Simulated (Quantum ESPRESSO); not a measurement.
## CsCdF3 (Pm-3m): cell and dielectric tensors by ph.x

Aim: the relaxed cell of CsCdF3 (Pm-3m) and its electronic and static dielectric tensors, which screen a charged defect from its periodic copies.

Program: Quantum ESPRESSO 7.5. Level of theory: Quantum ESPRESSO plane-wave DFT, PBEsol, GBRV 1.5 PBEsol potentials. Results are calculated unless marked as measured.

## (1) The structure

The structure is cubic, space group Pm-3m (No. 221). The conventional cell has a = 4.487 Å, b = 4.487 Å, c = 4.487 Å, α = 90.00°, β = 90.00°, γ = 90.00°. Nearest to Cs lie 12 F at 3.17 Å. Cd has 6 F at 2.24 Å nearest. Nearest to F lie 2 Cd at 2.24 Å and 4 Cs at 3.17 Å. Farther neighbours and most contacts between anions are not listed.

## (2) Relaxing cell and atoms

Linear response needs a structure at rest, so cell and atoms are relaxed first, and a last SCF run takes the basis of the final cell.

File pw.in:

```
&CONTROL
  calculation = 'vc-relax'
  prefix = 'pwscf'
  outdir = './tmp'
  pseudo_dir = './pseudo'
  tprnfor = .true.
  tstress = .true.
  disk_io = 'low'
  nstep = 70
  forc_conv_thr = 0.00019
  etot_conv_thr = 0.0001
/
&SYSTEM
  ibrav = 0
  nat = 5
  ntyp = 3
  ecutwfc = 40
  ecutrho = 324
  nbnd = 25
  occupations = 'fixed'
/
&ELECTRONS
  conv_thr = 5d-09
  electron_maxstep = 100
  mixing_beta = 0.5
/
&IONS
  ion_dynamics = 'bfgs'
/
&CELL
  press_conv_thr = 0.3
/
ATOMIC_SPECIES
Cs   132.9055 cs_pbesol_v1.uspp.F.UPF
Cd   112.4140 cd_pbesol_v1.uspp.F.UPF
F     18.9984 f_pbesol_v1.4.uspp.F.UPF
CELL_PARAMETERS angstrom
   4.4868107000    0.0000000000    0.0000000000
   0.0000000000    4.4868107000    0.0000000000
   0.0000000000    0.0000000000    4.4868107000
ATOMIC_POSITIONS crystal
Cs     0.0000000000    0.0000000000    0.0000000000
Cd     0.5000000000    0.5000000000    0.5000000000
F      0.0000000000    0.5000000000    0.5000000000
F      0.5000000000    0.0000000000    0.5000000000
F      0.5000000000    0.5000000000    0.0000000000
K_POINTS automatic
6 6 6 0 0 0
```

Launch:

```sh
OMP_NUM_THREADS=1 mpirun -n 4 pw.x -nk 4 -in pw.in > pw.out
```

Output:

```text
[shortened: banners, details of potentials and solvers, and blank lines are left out]
     Message from routine setup:
     using ibrav=0 with symmetry is DISCOURAGED, use correct ibrav instead
     K-points division:     npool     =       4
     G-vector sticks info
     bravais-lattice index     =            0
     lattice parameter (alat)  =       8.4788  a.u.
     unit-cell volume          =     609.5507 (a.u.)^3
     number of atoms/cell      =            5
     number of atomic types    =            3
     number of electrons       =        42.00
     number of Kohn-Sham states=           25
     kinetic-energy cutoff     =      40.0000  Ry
     charge density cutoff     =     324.0000  Ry
     scf convergence threshold =      5.0E-09
     mixing beta               =       0.5000
     number of iterations used =            8  plain     mixing
     energy convergence thresh.=      1.0E-04
     force convergence thresh. =      1.9E-04
     press convergence thresh. =      3.0E-01
     Exchange-correlation= SLA  PW   PSX  PSC
                           (   1   4  10   8   0   0   0)
     nstep                     =           70
     crystal axes: (cart. coord. in units of alat)
               a(1) = (   1.000000   0.000000   0.000000 )
               a(2) = (   0.000000   1.000000   0.000000 )
               a(3) = (   0.000000   0.000000   1.000000 )
     PseudoPot. # 1 for Cs read from file:
     cs_pbesol_v1.uspp.F.UPF
     Pseudo is Ultrasoft + core correction, Zval =  9.0
[...]
PseudoPot. # 2 for Cd read from file:
     cd_pbesol_v1.uspp.F.UPF
     Pseudo is Ultrasoft + core correction, Zval = 12.0
[...]
PseudoPot. # 3 for F  read from file:
     f_pbesol_v1.4.uspp.F.UPF
     Pseudo is Ultrasoft, Zval =  7.0
     atomic species   valence    mass     pseudopotential
     Cs                9.00   132.90550     Cs( 1.00)
     Cd               12.00   112.41400     Cd( 1.00)
     F                 7.00    18.99840     F ( 1.00)
     48 Sym. Ops., with inversion, found
     site n.     atom                  positions (alat units)
         1        Cs     tau(   1) = (   0.0000000   0.0000000   0.0000000  )
         2        Cd     tau(   2) = (   0.5000000   0.5000000   0.5000000  )
[...]
number of k points=    20
                       cart. coord. in units 2pi/alat
        k(    1) = (   0.0000000   0.0000000   0.0000000), wk =   0.0092593
        k(    2) = (   0.0000000   0.0000000   0.1666667), wk =   0.0555556
[...]
Dense  grid:    60245 G-vectors     FFT dimensions: (  50,  50,  50)
     Smooth grid:    20815 G-vectors     FFT dimensions: (  36,  36,  36)
     starting charge      41.4622, renormalised to      42.0000
     Self-consistent Calculation
     iteration #  1     ecut=    40.00 Ry     beta= 0.50
     total energy              =    -323.25518481 Ry
     estimated scf accuracy    <       0.27987073 Ry
     iteration #  2     ecut=    40.00 Ry     beta= 0.50
[...]
total energy              =    -323.34176290 Ry
     estimated scf accuracy    <       0.00000033 Ry
     iteration #  8     ecut=    40.00 Ry     beta= 0.50
[...]
k = 0.0000 0.0000 0.0000 (  2553 PWs)   bands (ev):
   -16.4616 -16.1065 -16.1065 -14.0073  -1.1243  -1.1243  -1.1243  -0.9775
    -0.9775  -0.9775  -0.6004  -0.6004   1.2619   1.2619   1.2619   2.5322
[...]
k = 0.0000 0.0000 0.1667 (  2605 PWs)   bands (ev):
   -16.4302 -16.1138 -16.1059 -14.0186  -1.2537  -1.2320  -1.2320  -0.9767
    -0.9134  -0.8388  -0.8388  -0.6002   1.2333   1.2333   1.6319   2.4936
[...]
[... the bands of further k-points are left out ...]
     highest occupied, lowest unoccupied level (ev):     4.0341    7.1644
!    total energy              =    -323.34176298 Ry
     estimated scf accuracy    <          4.4E-09 Ry
[...]
convergence has been achieved in   8 iterations
     Forces acting on atoms (cartesian axes, Ry/au):
     atom    1 type  1   force =     0.00000000    0.00000000    0.00000000
     atom    2 type  2   force =     0.00000000    0.00000000    0.00000000
[...]
Total force =     0.000000     Total SCF correction =     0.000000
          total   stress  (Ry/bohr**3)                   (kbar)     P=      -11.52
  -0.00007829   0.00000000   0.00000000          -11.52        0.00        0.00
   0.00000000  -0.00007829   0.00000000            0.00      -11.52        0.00
[...]
number of scf cycles    =   1
     number of bfgs steps    =   0
     enthalpy           new  =    -323.3417629761 Ry
     new trust radius        =       0.0096649220 bohr
[...]
new unit-cell volume =    605.97844 a.u.^3 (    89.79674 Ang^3 )
[...]
CELL_PARAMETERS (angstrom)
   4.478028543   0.000000000   0.000000000
   0.000000000   4.478028543   0.000000000
[...]
ATOMIC_POSITIONS (crystal)
Cs               0.0000000000        0.0000000000        0.0000000000
Cd               0.5000000000        0.5000000000        0.5000000000
[...]
Self-consistent Calculation
[...]
k = 0.0000 0.0000 0.0000 (  2553 PWs)   bands (ev):
[...]
k = 0.0000 0.0000 0.1675 (  2605 PWs)   bands (ev):
[...]
[... the bands of further k-points are left out ...]
     highest occupied, lowest unoccupied level (ev):     4.2481    7.4041
!    total energy              =    -323.34217404 Ry
[...]
convergence has been achieved in   7 iterations
     Forces acting on atoms (cartesian axes, Ry/au):
[...]
Total force =     0.000000     Total SCF correction =     0.000000
          total   stress  (Ry/bohr**3)                   (kbar)     P=       -1.96
[...]
number of scf cycles    =   3
     number of bfgs steps    =   2
     enthalpy           old  =    -323.3419970130 Ry
     enthalpy           new  =    -323.3421740372 Ry
     CASE: enthalpy          _new < enthalpy          _old
     new trust radius        =       0.0048392905 bohr
[...]
new unit-cell volume =    598.86898 a.u.^3 (    88.74323 Ang^3 )
[...]
CELL_PARAMETERS (angstrom)
[...]
ATOMIC_POSITIONS (crystal)
[...]
Self-consistent Calculation
[...]
End of self-consistent calculation
          k = 0.0000 0.0000 0.0000 (  2517 PWs)   bands (ev):
   -16.3345 -15.9617 -15.9617 -13.7873  -0.9416  -0.9416  -0.9416  -0.7437
    -0.7437  -0.7437  -0.3453  -0.3453   1.4154   1.4154   1.4154   2.6836
[...]
13.9951
          k = 0.0000 0.0000 0.1677 (  2557 PWs)   bands (ev):
   -16.3015 -15.9692 -15.9611 -13.7995  -1.0701  -1.0370  -1.0370  -0.7428
    -0.6925  -0.6149  -0.6149  -0.3451   1.3834   1.3834   1.8186   2.6434
[...]
13.9701
     [... the bands of further k-points are left out ...]
     highest occupied, lowest unoccupied level (ev):     4.2917    7.4529
!    total energy              =    -323.34192141 Ry
[...]
The total energy is the sum of the following terms:
     one-electron contribution =    -117.21020332 Ry
     hartree contribution      =      88.76784107 Ry
     xc contribution           =     -96.95288680 Ry
     ewald contribution        =    -197.94667236 Ry
     convergence has been achieved in  11 iterations
     Forces acting on atoms (cartesian axes, Ry/au):
     atom    1 type  1   force =     0.00000000    0.00000000    0.00000000
     atom    2 type  2   force =     0.00000000    0.00000000    0.00000000
[...]
Total force =     0.000000     Total SCF correction =     0.000000
          total   stress  (Ry/bohr**3)                   (kbar)     P=       -0.83
  -0.00000565   0.00000000   0.00000000           -0.83        0.00        0.00
   0.00000000  -0.00000565   0.00000000            0.00       -0.83        0.00
[...]
JOB DONE.
```

Wall time 80 s (4 MPI ranks of AMD EPYC 7571, shared host); peak memory 0.56 GiB.

The volume goes from 90.33 to 88.74 Å³, a change of -1.8 %.

## (3) Response to a field and to displacements

After an SCF run on the relaxed cell, ph.x solves the response to a uniform field (electronic tensor, Born charges) and to each displacement at the zone centre; dynmat.x imposes the sum rule and adds the polar modes' share, which gives the static tensor.

Changes to pw.in since step 2:

```diff
@@ -1,3 +1,3 @@
 &CONTROL
-  calculation = 'vc-relax'
+  calculation = 'scf'
   prefix = 'pwscf'
@@ -6,7 +6,3 @@
   tprnfor = .true.
-  tstress = .true.
   disk_io = 'low'
-  nstep = 70
-  forc_conv_thr = 0.00019
-  etot_conv_thr = 0.0001
 /
@@ -26,8 +22,2 @@
 /
-&IONS
-  ion_dynamics = 'bfgs'
-/
-&CELL
-  press_conv_thr = 0.3
-/
 ATOMIC_SPECIES
@@ -37,5 +27,5 @@
 CELL_PARAMETERS angstrom
-   4.4868107000    0.0000000000    0.0000000000
-   0.0000000000    4.4868107000    0.0000000000
-   0.0000000000    0.0000000000    4.4868107000
+   4.4604472257    0.0000000000    0.0000000000
+   0.0000000000    4.4604472257    0.0000000000
+   0.0000000000    0.0000000000    4.4604472257
 ATOMIC_POSITIONS crystal
```

File ph.in:

```
dielectric tensors
&INPUTPH
  prefix = 'pwscf'
  outdir = './tmp'
  tr2_ph = 1d-15
  epsil = .true.
  trans = .true.
  fildyn = 'dyn'
  alpha_mix(1) = 0.5
/
0.0 0.0 0.0
```

File dynmat.in:

```
&INPUT
  fildyn = 'dyn'
  asr = 'crystal'
  lperm = .true.
/
```

Launch:

```sh
OMP_NUM_THREADS=1 mpirun -n 4 pw.x -nk 4 -in pw.in > pw.out
OMP_NUM_THREADS=1 mpirun -n 4 ph.x -nk 4 -in ph.in > ph.out
OMP_NUM_THREADS=1 dynmat.x -in dynmat.in > dynmat.out
```

Output:

```text
[shortened: banners, details of potentials and solvers, and blank lines are left out]
[banner, memory and clock lines left out]
     ./tmp/pwscf.save/
     IMPORTANT: XC functional enforced from input :
     Exchange-correlation= PBESOL
                           (   1   4  10   8   0   0   0)
     Any further DFT definition will be discarded
     Please, verify this is what you really want
     G-vector sticks info
     Number and degeneracy of irreps per q-point
       N         xq(1)         xq(2)         xq(3)   N irreps
       1   0.000000000   0.000000000   0.000000000       5
        3   3   3   3   3
     Calculation of q =    0.0000000   0.0000000   0.0000000
     dielectric tensors
     bravais-lattice index     =            0
     lattice parameter (alat)  =       8.4290  a.u.
     unit-cell volume          =     598.8690 (a.u.)^3
     number of atoms/cell      =            5
     number of atomic types    =            3
     kinetic-energy cut-off    =      40.0000  Ry
     charge density cut-off    =     324.0000  Ry
     convergence threshold     =      1.0E-15
     beta                      =       0.5000
     number of iterations used =            4
     Exchange-correlation= PBESOL
                           (   1   4  10   8   0   0   0)
     crystal axes: (cart. coord. in units of alat)
               a(1) = (  1.0000  0.0000  0.0000 )
               a(2) = (  0.0000  1.0000  0.0000 )
               a(3) = (  0.0000  0.0000  1.0000 )
     Atoms inside the unit cell:
     site n.  atom      mass           positions (alat units)
        1  Cs    132.9055   tau(    1) = (    0.00000    0.00000    0.00000  )
        2  Cd    112.4140   tau(    2) = (    0.50000    0.50000    0.50000  )
        3  F      18.9984   tau(    3) = (    0.00000    0.50000    0.50000  )
        4  F      18.9984   tau(    4) = (    0.50000    0.00000    0.50000  )
        5  F      18.9984   tau(    5) = (    0.50000    0.50000    0.00000  )
     Computing dynamical matrix for
                    q = (   0.0000000   0.0000000   0.0000000 )
     49 Sym.Ops. (with q -> -q+G )
     G cutoff =  583.0957  (  58893 G-vectors)     FFT grid: ( 50, 50, 50)
     G cutoff =  287.9485  (  20341 G-vectors)  smooth grid: ( 36, 36, 36)
     number of k points=    20
                       cart. coord. in units 2pi/alat
        k(    1) = (   0.0000000   0.0000000   0.0000000), wk =   0.0092593
[... left out ...]
     PseudoPot. # 1 for Cs read from file:
     cs_pbesol_v1.uspp.F.UPF
     Pseudo is Ultrasoft + core correction, Zval =  9.0
[...]
PseudoPot. # 2 for Cd read from file:
     cd_pbesol_v1.uspp.F.UPF
     Pseudo is Ultrasoft + core correction, Zval = 12.0
[...]
PseudoPot. # 3 for F  read from file:
     f_pbesol_v1.4.uspp.F.UPF
     Pseudo is Ultrasoft, Zval =  7.0
     Mode symmetry, O_h (m-3m)  point group:
     Electric field:
     Dielectric constant
     Born effective charges as d Force / d E
     Atomic displacements:
     There are    5 irreducible representations
     Representation     1      3 modes -  To be done
     Representation     2      3 modes -  To be done
     Representation     3      3 modes -  To be done
[... left out ...]
           atom    3  F     Mean Z*:       -1.26675
      Ex  (       -1.74060        0.00000        0.00000 )
      Ey  (        0.00000       -1.02983        0.00000 )
      Ez  (        0.00000        0.00000       -1.02983 )
           atom    4  F     Mean Z*:       -1.26675
      Ex  (       -1.02983        0.00000        0.00000 )
      Ey  (        0.00000       -1.74060        0.00000 )
      Ez  (        0.00000        0.00000       -1.02983 )
           atom    5  F     Mean Z*:       -1.26675
      Ex  (       -1.02983        0.00000        0.00000 )
      Ey  (        0.00000       -1.02983        0.00000 )
      Ez  (        0.00000        0.00000       -1.74060 )
          Effective charges Sum: Mean:        0.01939
              0.01939        0.00000        0.00000
[... left out ...]
          Effective charges (d Force / dE) in cartesian axis with asr applied:
           atom    1  Cs    Mean Z*:        1.35624
      E*x (        1.35624        0.00000        0.00000 )
      E*y (        0.00000        1.35624        0.00000 )
      E*z (        0.00000        0.00000        1.35624 )
           atom    2  Cd    Mean Z*:        2.45564
      E*x (        2.45564        0.00000        0.00000 )
      E*y (        0.00000        2.45564        0.00000 )
      E*z (        0.00000        0.00000        2.45564 )
           atom    3  F     Mean Z*:       -1.27063
      E*x (       -1.74447        0.00000        0.00000 )
      E*y (        0.00000       -1.03370        0.00000 )
      E*z (        0.00000        0.00000       -1.03370 )
           atom    4  F     Mean Z*:       -1.27063
      E*x (       -1.03370        0.00000        0.00000 )
      E*y (        0.00000       -1.74447        0.00000 )
      E*z (        0.00000        0.00000       -1.03370 )
           atom    5  F     Mean Z*:       -1.27063
      E*x (       -1.03370        0.00000        0.00000 )
      E*y (        0.00000       -1.03370        0.00000 )
      E*z (        0.00000        0.00000       -1.74447 )
     Representation #   1 modes #   1   2   3
     Self-consistent Calculation
[... left out ...]
     Self-consistent Calculation
[... left out ...]
          Dielectric constant in cartesian axis
          (       2.708938469       0.000000000       0.000000000 )
          (       0.000000000       2.708938469       0.000000000 )
          (       0.000000000       0.000000000       2.708938469 )
[... left out ...]
     freq (    1) =       0.349919 [THz] =      11.672036 [cm-1]
     freq (    2) =       0.349919 [THz] =      11.672036 [cm-1]
     freq (    3) =       0.349919 [THz] =      11.672036 [cm-1]
     freq (    4) =       2.298633 [THz] =      76.674135 [cm-1]
     freq (    5) =       2.298633 [THz] =      76.674135 [cm-1]
     freq (    6) =       2.298633 [THz] =      76.674135 [cm-1]
     freq (    7) =       3.423139 [THz] =     114.183627 [cm-1]
     freq (    8) =       3.423139 [THz] =     114.183627 [cm-1]
     freq (    9) =       3.423139 [THz] =     114.183627 [cm-1]
     freq (   10) =       4.089626 [THz] =     136.415226 [cm-1]
     freq (   11) =       4.089626 [THz] =     136.415226 [cm-1]
     freq (   12) =       4.089626 [THz] =     136.415226 [cm-1]
     freq (   13) =      11.360990 [THz] =     378.961820 [cm-1]
     freq (   14) =      11.360990 [THz] =     378.961820 [cm-1]
     freq (   15) =      11.360990 [THz] =     378.961820 [cm-1]
[... left out ...]
     freq (   1-   3) =         11.7  [cm-1]   --> T_1u G_15  G_4- I
     freq (   4-   6) =         76.7  [cm-1]   --> T_1u G_15  G_4- I
     freq (   7-   9) =        114.2  [cm-1]   --> T_2u G_25  G_5-
     freq (  10-  12) =        136.4  [cm-1]   --> T_1u G_15  G_4- I
     freq (  13-  15) =        379.0  [cm-1]   --> T_1u G_15  G_4- I
```

Elapsed: 12 min, on 4 MPI ranks; peak memory 0.59 GiB; 48 min of CPU time.

dynmat.x ends with

```
# mode   [cm-1]    [THz]      IR
    1     -0.00   -0.0000    0.0000
    2     -0.00   -0.0000    0.0000
    3      0.00    0.0000    0.0000
    4     76.40    2.2904    0.3482
    5     76.40    2.2904    0.3482
    6     76.40    2.2904    0.3482
    7    114.18    3.4231    0.0000
    8    114.18    3.4231    0.0000
    9    114.18    3.4231    0.0000
   10    134.08    4.0198    3.8363
   11    134.08    4.0198    3.8363
   12    134.08    4.0198    3.8363
   13    379.05   11.3638    3.6631
   14    379.05   11.3638    3.6631
   15    379.05   11.3638    3.6631

Electronic dielectric permittivity tensor (relative, adimensional)
         2.708938    0.000000    0.000000
         0.000000    2.708938    0.000000
         0.000000    0.000000    2.708938

 ... with zone-center polar mode contributions
         9.883846   -0.000000   -0.000000
        -0.000000    9.883846    0.000000
        -0.000000    0.000000    9.883846
```

Electronic dielectric tensor:

```
2.71 0.00 0.00
0.00 2.71 0.00
0.00 0.00 2.71
```

Static dielectric tensor:

```
9.88 0.00 0.00
0.00 9.88 0.00
0.00 0.00 9.88
```

Optical modes at the zone centre without the long-range field (cm⁻¹): 76, 76, 76, 114, 114, 114, 134, 134, 134, 379, 379, 379.

## (4) Results

```json
{
  "electronic dielectric constant, mean": "2.71",
  "static dielectric constant, mean": "9.88",
  "lowest optical mode": "76 cm⁻¹",
  "highest optical mode without the long-range field": "379 cm⁻¹"
}
```

The electrons alone screen by 2.71 on average and the ions raise this to 9.88, so the ions give 73 % of the static constant. All optical modes are real, so the cell is stable against zone-centre distortions; other wavevectors weren't tested. A semilocal functional tends to give too large an electronic constant, the mesh wasn't converged for it, and all is harmonic and at 0 K.

[Logs are printed without paths, hosts, clocks, repeated set-up lines and the standing remarks that a program may print on its own settings, such as how far it seeks lower states.]

[Hosts, paths, dates, database ids (printed as entryN), source tags and the programs' standing remarks are cut or masked in the printed files.]
